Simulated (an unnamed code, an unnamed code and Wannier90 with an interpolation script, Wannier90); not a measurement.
# From a coarse GW mesh to bands everywhere: CaTiO3 (I4/mcm)

G0W0 gives levels on a mesh alone; what do the bands of CaTiO3 (I4/mcm) look like between the points?

Calculated with the unnamed code; LDA, Wannier functions and G0W0, plane waves, PAW.

### Step 1. Starting point

It takes space group I4/mcm (No. 140, tetragonal). Conventional cell: a = 5.498 Å, b = 5.498 Å, c = 7.783 Å, α = 90.00°, β = 90.00°, γ = 90.00°. Ca has 12 O at 2.63 to 2.87 Å nearest. Nearest to Ti lie 6 O at 1.95 Å. Nearest to O lie 2 Ti at 1.95 Å and 4 Ca at 2.75 Å. Nearest to O lie 2 Ti at 1.95 Å and 4 Ca at 2.63 to 2.87 Å. Farther neighbours and most contacts between anions are not listed.

The cell and positions come from the Crystallography Open Database and are kept as given unless a step says otherwise. The default PAW set here is soft_2. Its files were made with PBE.

### Step 2. LDA bands

The cheap functional maps the bands first; the places of the edges decide which points the dearer methods must see.

This step: DFT, LDA, plane waves, PAW.

input.yaml reads:

```yaml
crystal:
  lattice:
    - [-2.7492, 2.7492, 3.8914]
    - [2.7492, -2.7492, 3.8914]
    - [2.7492, 2.7492, -3.8914]
  atoms:
    - { symbol: Ca, position: [0.75, 0.25, 0.5] }
    - { symbol: Ca, position: [0.25, 0.75, 0.5] }
    - { symbol: Ti, position: [0.0, 0.0, 0.0] }
    - { symbol: Ti, position: [0.5, 0.5, 0.0] }
    - { symbol: O, position: [0.25, 0.25, 0.0] }
    - { symbol: O, position: [0.75, 0.75, 0.0] }
    - { symbol: O, position: [0.7284, 0.2284, 0.9568] }
    - { symbol: O, position: [0.2284, 0.2716, 0.5] }
    - { symbol: O, position: [0.2716, 0.7716, 0.0432] }
    - { symbol: O, position: [0.7716, 0.7284, 0.5] }
kpoints:
  mp_grid: { grid: [4, 4, 4] }
  band_path:
    path:
      - [[0.0, 0.0, 0.0], [0.0, 0.0, 0.5], [0.25, 0.25, 0.25], [0.0, 0.5, 0.0], [0.0, 0.0, 0.0], [0.5, 0.5, -0.5], [0.37477884, 0.62522116, -0.37477884]]
      - [[-0.37477884, 0.37477884, 0.37477884], [0.0, 0.0, 0.0]]
      - [[0.0, 0.0, 0.5], [-0.24955767, 0.24955767, 0.5]]
      - [[0.5, 0.5, -0.24955767], [0.5, 0.5, -0.5]]
    npoints: 10
hamiltonian:
  xc: lda
scf:
  occupations: { method: fermi_dirac, width: 0.02 }
  n_extra_bands: 62
output:
  eigenvalues: true
  fatbands: true
  write_density: true
  write_potential: true
  elf: true
  volumetric_format: npy
```

Started as:

```bash
> dft run input.yaml --threads 8 --pin off --max-ram 18432MiB --backend cpu --events-out ev --progress --plain --runs-dir out
```

Numbers of over 12 decimals in the logs are rounded to 6 here.

Output:

```text
scf.n_extra_bands = 62 over 40 filled bands (N_el = 80.0): the run solves 102 bands
Engine: dft, aarch64-unknown-linux-gnu
Pseudopotentials: kind: paw
Pseudopotential: Ca, paw, valence charge 10, recommended cutoff 420 eV (normal), Ca.paw
Pseudopotential: Ti, paw, valence charge 12, recommended cutoff 420 eV (normal), Ti.paw
Pseudopotential: O, paw, valence charge 6, recommended cutoff 420 eV (normal), O.paw
Functional definition: SPW92
  exchange = slater_x
  correlation = pw_c
Crystal: 10 atoms, lattice volume = 117.646 Å³
Basis set: ecut = 420 eV, 2277 PW (Γ)
Bands: 102, of which v1, the nominal top of the filled ones, is band 40 counted from 1 (39 counted from 0)
Symmetry: 16 space group operations
Space group: I4/mcm (ITA 140), of the structure as read, at distance tolerance 4.9e-5 Å
k-points: 13 of 64
Non-local potential: Ca, projectors of the file, l = 0: 3, l = 1: 2, l = 2: 2
Non-local potential: Ti, projectors of the file, l = 0: 3, l = 1: 2, l = 2: 3, l = 3: 1
Non-local potential: O, projectors of the file, l = 0: 2, l = 1: 2, l = 2: 1
PAW form: soft (Blöchl's): semilocal exchange-correlation on the pseudo side does not see the compensation charge
PAW frozen core: Ca, regenerated for the run's functional, and the local potential with it (the file was generated under x = pbe(κ = 0.804, μ = 0.219515), c = pbe(β = 0.066725))
PAW frozen core: Ti, regenerated for the run's functional, and the local potential with it (the file was generated under x = pbe(κ = 0.804, μ = 0.219515), c = pbe(β = 0.066725))
PAW frozen core: O, regenerated for the run's functional, and the local potential with it (the file was generated under x = pbe(κ = 0.804, μ = 0.219515), c = pbe(β = 0.066725))
PAW one-centre angular grid: Ca, 110 points (default); XC on 64 Gauss nodes
PAW one-centre angular grid: Ti, 590 points (default); XC on 64 Gauss nodes
PAW one-centre angular grid: O, 110 points (default); XC on 64 Gauss nodes
Initial density: superposition of atomic densities (neutral atoms: chi_scale 0, normalization atom), corrected by the library's trained network
Initial wavefunctions: pseudopotential atomic-orbital guess
Functional: x = slater, c = lda
SCF iter   1: F=—  HF=-11794.518271 eV  |F-HF|=—  |Δ(HF+E_count)|=         —  Δρ=2.01e-2  dr2=4.58e-1  ethr=1.77e-3  ⟨swp⟩=5.8  Hψ=6558  notcnv=0  defer=341
preconditioner: auto → Resta (q_TF=auto, 2.558 Å⁻¹)  ε∞=2.2  [insulator: Δε(μ)=1.603 eV  Ē_g=24.166 eV  σ=0.020 eV  W_gap=1.00  n_scr=26 (ndim 8)  ℏωp=26.5 eV  f_vac=0.001  D(μ)=0.00/eV (n_scr^D=0)  ε∞_Penn≈2.2]
SCF iter   2: F=—  HF=-11794.439930 eV  |F-HF|=—  |Δ(HF+E_count)|=   7.83e-2  Δρ=9.14e-3  dr2=1.06e-1  ethr=5.73e-4  ⟨swp⟩=2.0  Hψ=1614  notcnv=0  defer=662
SCF iter   3: F=—  HF=-11794.418378 eV  |F-HF|=—  |Δ(HF+E_count)|=   2.16e-2  Δρ=1.25e-3  dr2=2.18e-3  ethr=1.33e-4  ⟨swp⟩=2.0  Hψ=920  notcnv=0  defer=724
SCF iter   4: F=—  HF=-11794.417908 eV  |F-HF|=—  |Δ(HF+E_count)|=   4.70e-4  Δρ=9.60e-5  dr2=4.26e-6  ethr=2.72e-6  ⟨swp⟩=2.0  Hψ=925  notcnv=0  defer=726
SCF iter   5: F=—  HF=-11794.417908 eV  |F-HF|=—  |Δ(HF+E_count)|=   5.55e-7  Δρ=2.20e-5  dr2=3.42e-7  ethr=5.33e-9  ⟨swp⟩=2.1  Hψ=1094  notcnv=0  defer=726
SCF iter   6: F=-11794.417908 eV  HF=-11794.417908 eV  |F-HF|=4.40e-10  |Δ(HF+E_count)|=   4.20e-9  Δρ=3.84e-6  dr2=1.60e-8  ethr=1.25e-10  ⟨swp⟩=10.8  Hψ=7801  notcnv=0
SCF 1 converged in 6 iterations: F = -11794.417908 eV  dr2 = 1.60e-8
[...]
NSCF: frozen V_eff on 94 k-points
SCF converged after 6 iterations
Free energy (F): -11794.417908 eV
Harris-Foulkes:  -11794.417908 eV  (|F-HF|=4.40e-10)
Internal energy: -11794.417908 eV  (E = F + TS)
E sigma→0 (E₀):  -11794.417908 eV
Fermi energy:    9.514174 eV
--- Per-component energies (eV) ---
  E_band       = -601.730351
  E_kinetic    = 2141.712092
  E_local      = -4965.292019  (includes V_loc(G=0)·N_el)
  E_nonlocal   = 443.411881
  E_hartree    = 1806.010405
  E_xc         = -902.943000
  E_vxc        = -1148.161981  (∫ρ·V_xc dr)
  E_paw        = -4506.203488  (= ΣΔE_a)
  E_vpaw       = -685.436648  (= ΣTr[D̂ρ^β])
  E_aug_tail   = 0.015251  (compensation charges beyond the density's cutoff)
  E_ewald      = -5812.928791
  E_core_change = 1.799761  (= ΣΔE_core)
  E_smearing   = -0.000000  (= −TS)
  E_closure    = 0.000000  (closes the sum)
  Σ components = -11794.417908   (vs F -11794.417908, Δ=0.00e0)
--- Band table (eV; the first three rows and the last of 13) ---
  k-point 0: bands = [... 36 lower, 8.1753, 8.4555, 8.5808, 8.5808, 10.4410, 10.4410, 10.4471, 12.6974, ... 58 higher]
  k-point 1: bands = [... 36 lower, 7.9114, 7.9646, 7.9704, 8.5655, 10.5097, 11.4818, 11.5058, 12.5404, ... 58 higher]
  k-point 2: bands = [... 36 lower, 6.8943, 7.8759, 7.8907, 8.5274, 10.5910, 12.3128, 12.3258, 12.3304, ... 58 higher]
  k-point 12: bands = [... 36 lower, 6.8810, 7.9211, 7.9211, 8.4661, 10.6200, 12.2822, 12.2822, 12.4746, ... 58 higher]
```

It took 7.8 s on 8 threads of Arm Neoverse V2, shared host; peak memory 1.1 GiB; 60 s of CPU time.

This step gave:

- filled bands: 40
- gap: 1.857 eV
- valence top at: k = (0.000, 0.000, 0.100)
- conduction bottom at: Γ
- least direct gap: 1.860 eV

The gap is indirect, with the least direct gap 0.003 eV higher.

Electrostatic potential energy in the ac plane of the conventional cell at fractional y = 0.000, with atoms of Ca and Ti and O within 0.2 Å of it. With pseudopotentials it is smooth inside the atoms' cores, unlike the true potential.

Values in eV, 21 rows by 15 columns, each cell a mean:
```
-30 -25  -8   8  12  13  13  12  12  13  13  11   1 -19 -29
-21 -13   2  10  12  11  10   8   9  11  12  11   7  -6 -18
 -1   4   9  11  11   7   1  -4  -1   5   9  11  11   7   1
-15   0  11  12   8  -1 -19 -33 -27  -8   6  11  12   8 -10
-40 -19   9  12   6 -10 -39 -49 -46 -23   1  10  12  -5 -33
-40 -20   9  12   6 -10 -40 -49 -47 -23   1  10  12  -5 -34
-17   0  12  12   8  -1 -20 -35 -28  -9   5  11  12   7 -11
  0   5   9  11  11   7   1  -5  -2   5   9  11  11   7   1
-20 -12   2  10  12  11   9   8   9  10  12  11   7  -6 -18
-30 -25  -8   8  12  13  13  12  12  13  13  11   1 -19 -29
-32 -27 -10   8  13  13  13  13  13  13  13  11  -1 -22 -31
-27 -21  -3   9  12  12  12  11  11  12  13  11   4 -14 -26
-10  -3   6  11  11  10   7   4   5   8  11  11   9   1  -8
 -2   6  11  12  10   4  -7 -17 -12  -1   8  11  12   9   1
-29 -10  11  12   7  -6 -31 -45 -40 -16   3  10  12   2 -24
-45 -22   8  12   6 -12 -42 -49 -48 -26   0  10  12  -7 -37
-30 -11  11  12   7  -6 -32 -46 -41 -17   3  10  12   1 -25
 -3   6  11  12   9   4  -8 -18 -14  -1   8  11  12   9   1
 -9  -3   7  11  11  10   6   4   5   8  11  11   9   2  -7
-27 -20  -3   9  12  12  11  11  11  12  13  11   4 -13 -25
-32 -27 -10   8  13  13  13  13  13  13  13  11  -1 -22 -31
```
Columns run along a (5.5 Å; values clipped at the 3rd and 97th percentile), rows up along c (7.8 Å), edges of the conventional cell, whose origin can differ from the input's. Atoms in or near the plane, at fractional coordinates: Ca at (0.50, 0.75), Ca at (0.50, 0.25), Ti at (0.00, 0.00), Ti at (0.00, 0.50), O at (0.00, 0.25), O at (0.00, 0.75).

ELF in the ac plane of the conventional cell at fractional y = 0.000, with atoms of Ca and Ti and O within 0.2 Å of it. It is the smooth field of the valence electrons, not physical close to the nuclei.

Values, 21 rows by 15 columns, each cell a mean:
```
0.36 0.53 0.23 0.09 0.13 0.10 0.05 0.03 0.04 0.08 0.13 0.11 0.11 0.46 0.48
0.49 0.34 0.10 0.07 0.09 0.06 0.05 0.07 0.06 0.05 0.08 0.09 0.06 0.21 0.45
0.38 0.30 0.17 0.08 0.05 0.10 0.33 0.49 0.43 0.18 0.05 0.06 0.12 0.25 0.36
0.75 0.72 0.52 0.16 0.07 0.40 0.75 0.83 0.81 0.60 0.15 0.08 0.36 0.66 0.74
0.54 0.78 0.71 0.26 0.13 0.64 0.84 0.80 0.83 0.80 0.31 0.11 0.54 0.79 0.66
0.53 0.77 0.71 0.27 0.12 0.65 0.85 0.80 0.83 0.80 0.32 0.11 0.55 0.79 0.66
0.75 0.72 0.53 0.17 0.06 0.41 0.77 0.84 0.81 0.61 0.16 0.07 0.37 0.67 0.76
0.40 0.32 0.19 0.08 0.04 0.10 0.34 0.52 0.45 0.21 0.05 0.06 0.13 0.26 0.37
0.48 0.32 0.09 0.07 0.09 0.06 0.05 0.07 0.07 0.05 0.08 0.09 0.07 0.21 0.43
0.38 0.55 0.22 0.09 0.13 0.10 0.05 0.02 0.04 0.08 0.12 0.11 0.11 0.44 0.46
0.17 0.53 0.28 0.09 0.14 0.11 0.06 0.03 0.04 0.09 0.13 0.12 0.13 0.51 0.35
0.53 0.47 0.16 0.08 0.11 0.08 0.04 0.03 0.03 0.06 0.10 0.10 0.08 0.34 0.55
0.35 0.23 0.09 0.07 0.06 0.06 0.14 0.22 0.18 0.07 0.05 0.07 0.07 0.15 0.31
0.60 0.53 0.33 0.11 0.05 0.23 0.58 0.74 0.68 0.39 0.08 0.06 0.23 0.46 0.58
0.70 0.79 0.65 0.22 0.10 0.55 0.82 0.83 0.85 0.74 0.24 0.10 0.48 0.76 0.74
0.45 0.76 0.73 0.28 0.14 0.67 0.85 0.78 0.82 0.81 0.34 0.11 0.57 0.80 0.60
0.69 0.78 0.65 0.23 0.09 0.56 0.84 0.83 0.84 0.74 0.25 0.09 0.48 0.77 0.75
0.62 0.55 0.36 0.12 0.04 0.23 0.60 0.75 0.69 0.41 0.09 0.06 0.23 0.48 0.60
0.34 0.22 0.09 0.07 0.06 0.05 0.14 0.24 0.20 0.08 0.05 0.07 0.07 0.16 0.31
0.53 0.47 0.15 0.08 0.11 0.08 0.04 0.03 0.03 0.06 0.10 0.10 0.08 0.34 0.53
0.18 0.55 0.28 0.09 0.13 0.11 0.06 0.03 0.04 0.09 0.13 0.11 0.13 0.50 0.35
```
Columns run along a (5.5 Å), rows up along c (7.8 Å), edges of the conventional cell, whose origin can differ from the input's. Atoms in or near the plane, at fractional coordinates: Ca at (0.50, 0.75), Ca at (0.50, 0.25), Ti at (0.00, 0.00), Ti at (0.00, 0.50), O at (0.00, 0.25), O at (0.00, 0.75).

### Step 3. Overlaps and projections on 8×8×8

This step: overlaps and projections of LDA states for Wannier90, plane waves, PAW.

input.yaml, the sections that differ from step 2:

```yaml
kpoints:
  mp_grid: { grid: [4, 4, 4] }
scf:
  occupations: { method: fixed }
  n_extra_bands: 62
output:
  wannier:
    kmesh: [8, 8, 8]
    projections: [{ species: O, l: p, shell: 2 }, { species: Ti, l: d, shell: 3 }]
    minimise: false
    seedname: w
    disentanglement: { window: [3.62, 16.34], frozen_window: [3.62, 13.34] }
# crystal, hamiltonian: as in step 2
```

Output:

```text
[...]
Crystal: 10 atoms, lattice volume = 117.646 Å³
Basis set: ecut = 420 eV, 2277 PW (Γ)
Bands: 102, of which v1, the nominal top of the filled ones, is band 40 counted from 1 (39 counted from 0)
Symmetry: 16 space group operations
[...]
k-points: 13 of 64
[...]
--- Band table (eV; the first three rows and the last of 13) ---
  k-point 0: bands = [... 36 lower, 8.1753, 8.4555, 8.5808, 8.5808, 10.4410, 10.4410, 10.4470, 12.6974, ... 58 higher]
  k-point 1: bands = [... 36 lower, 7.9114, 7.9646, 7.9704, 8.5654, 10.5097, 11.4818, 11.5058, 12.5404, ... 58 higher]
  k-point 2: bands = [... 36 lower, 6.8943, 7.8759, 7.8907, 8.5274, 10.5910, 12.3128, 12.3258, 12.3304, ... 58 higher]
  k-point 12: bands = [... 36 lower, 6.8809, 7.9211, 7.9211, 8.4661, 10.6200, 12.2822, 12.2822, 12.4746, ... 58 higher]
[key lines of the parts left out:]
SCF converged after 8 iterations
Free energy (F): -11794.417908 eV
Fermi energy:    8.580814 eV
```

It took 27 s on 8 threads; peak memory 2.9 GiB; 2.3 min of CPU time.

(Continued in part 2 of 3.)

[Paths, hosts, dates, memory and timing lines, banners, echoed tables and standing remarks are left out of the program output.]

[Logs are printed without paths, hosts, clocks, repeated set-up lines and the standing remarks that a program may print on its own settings, such as how far it seeks lower states.]

[Runs of the session that timed out or met a known fault of the program may be left out.]

[Hosts, paths, dates, database ids (printed as entryN), source tags and the programs' standing remarks are cut or masked in the printed files.]
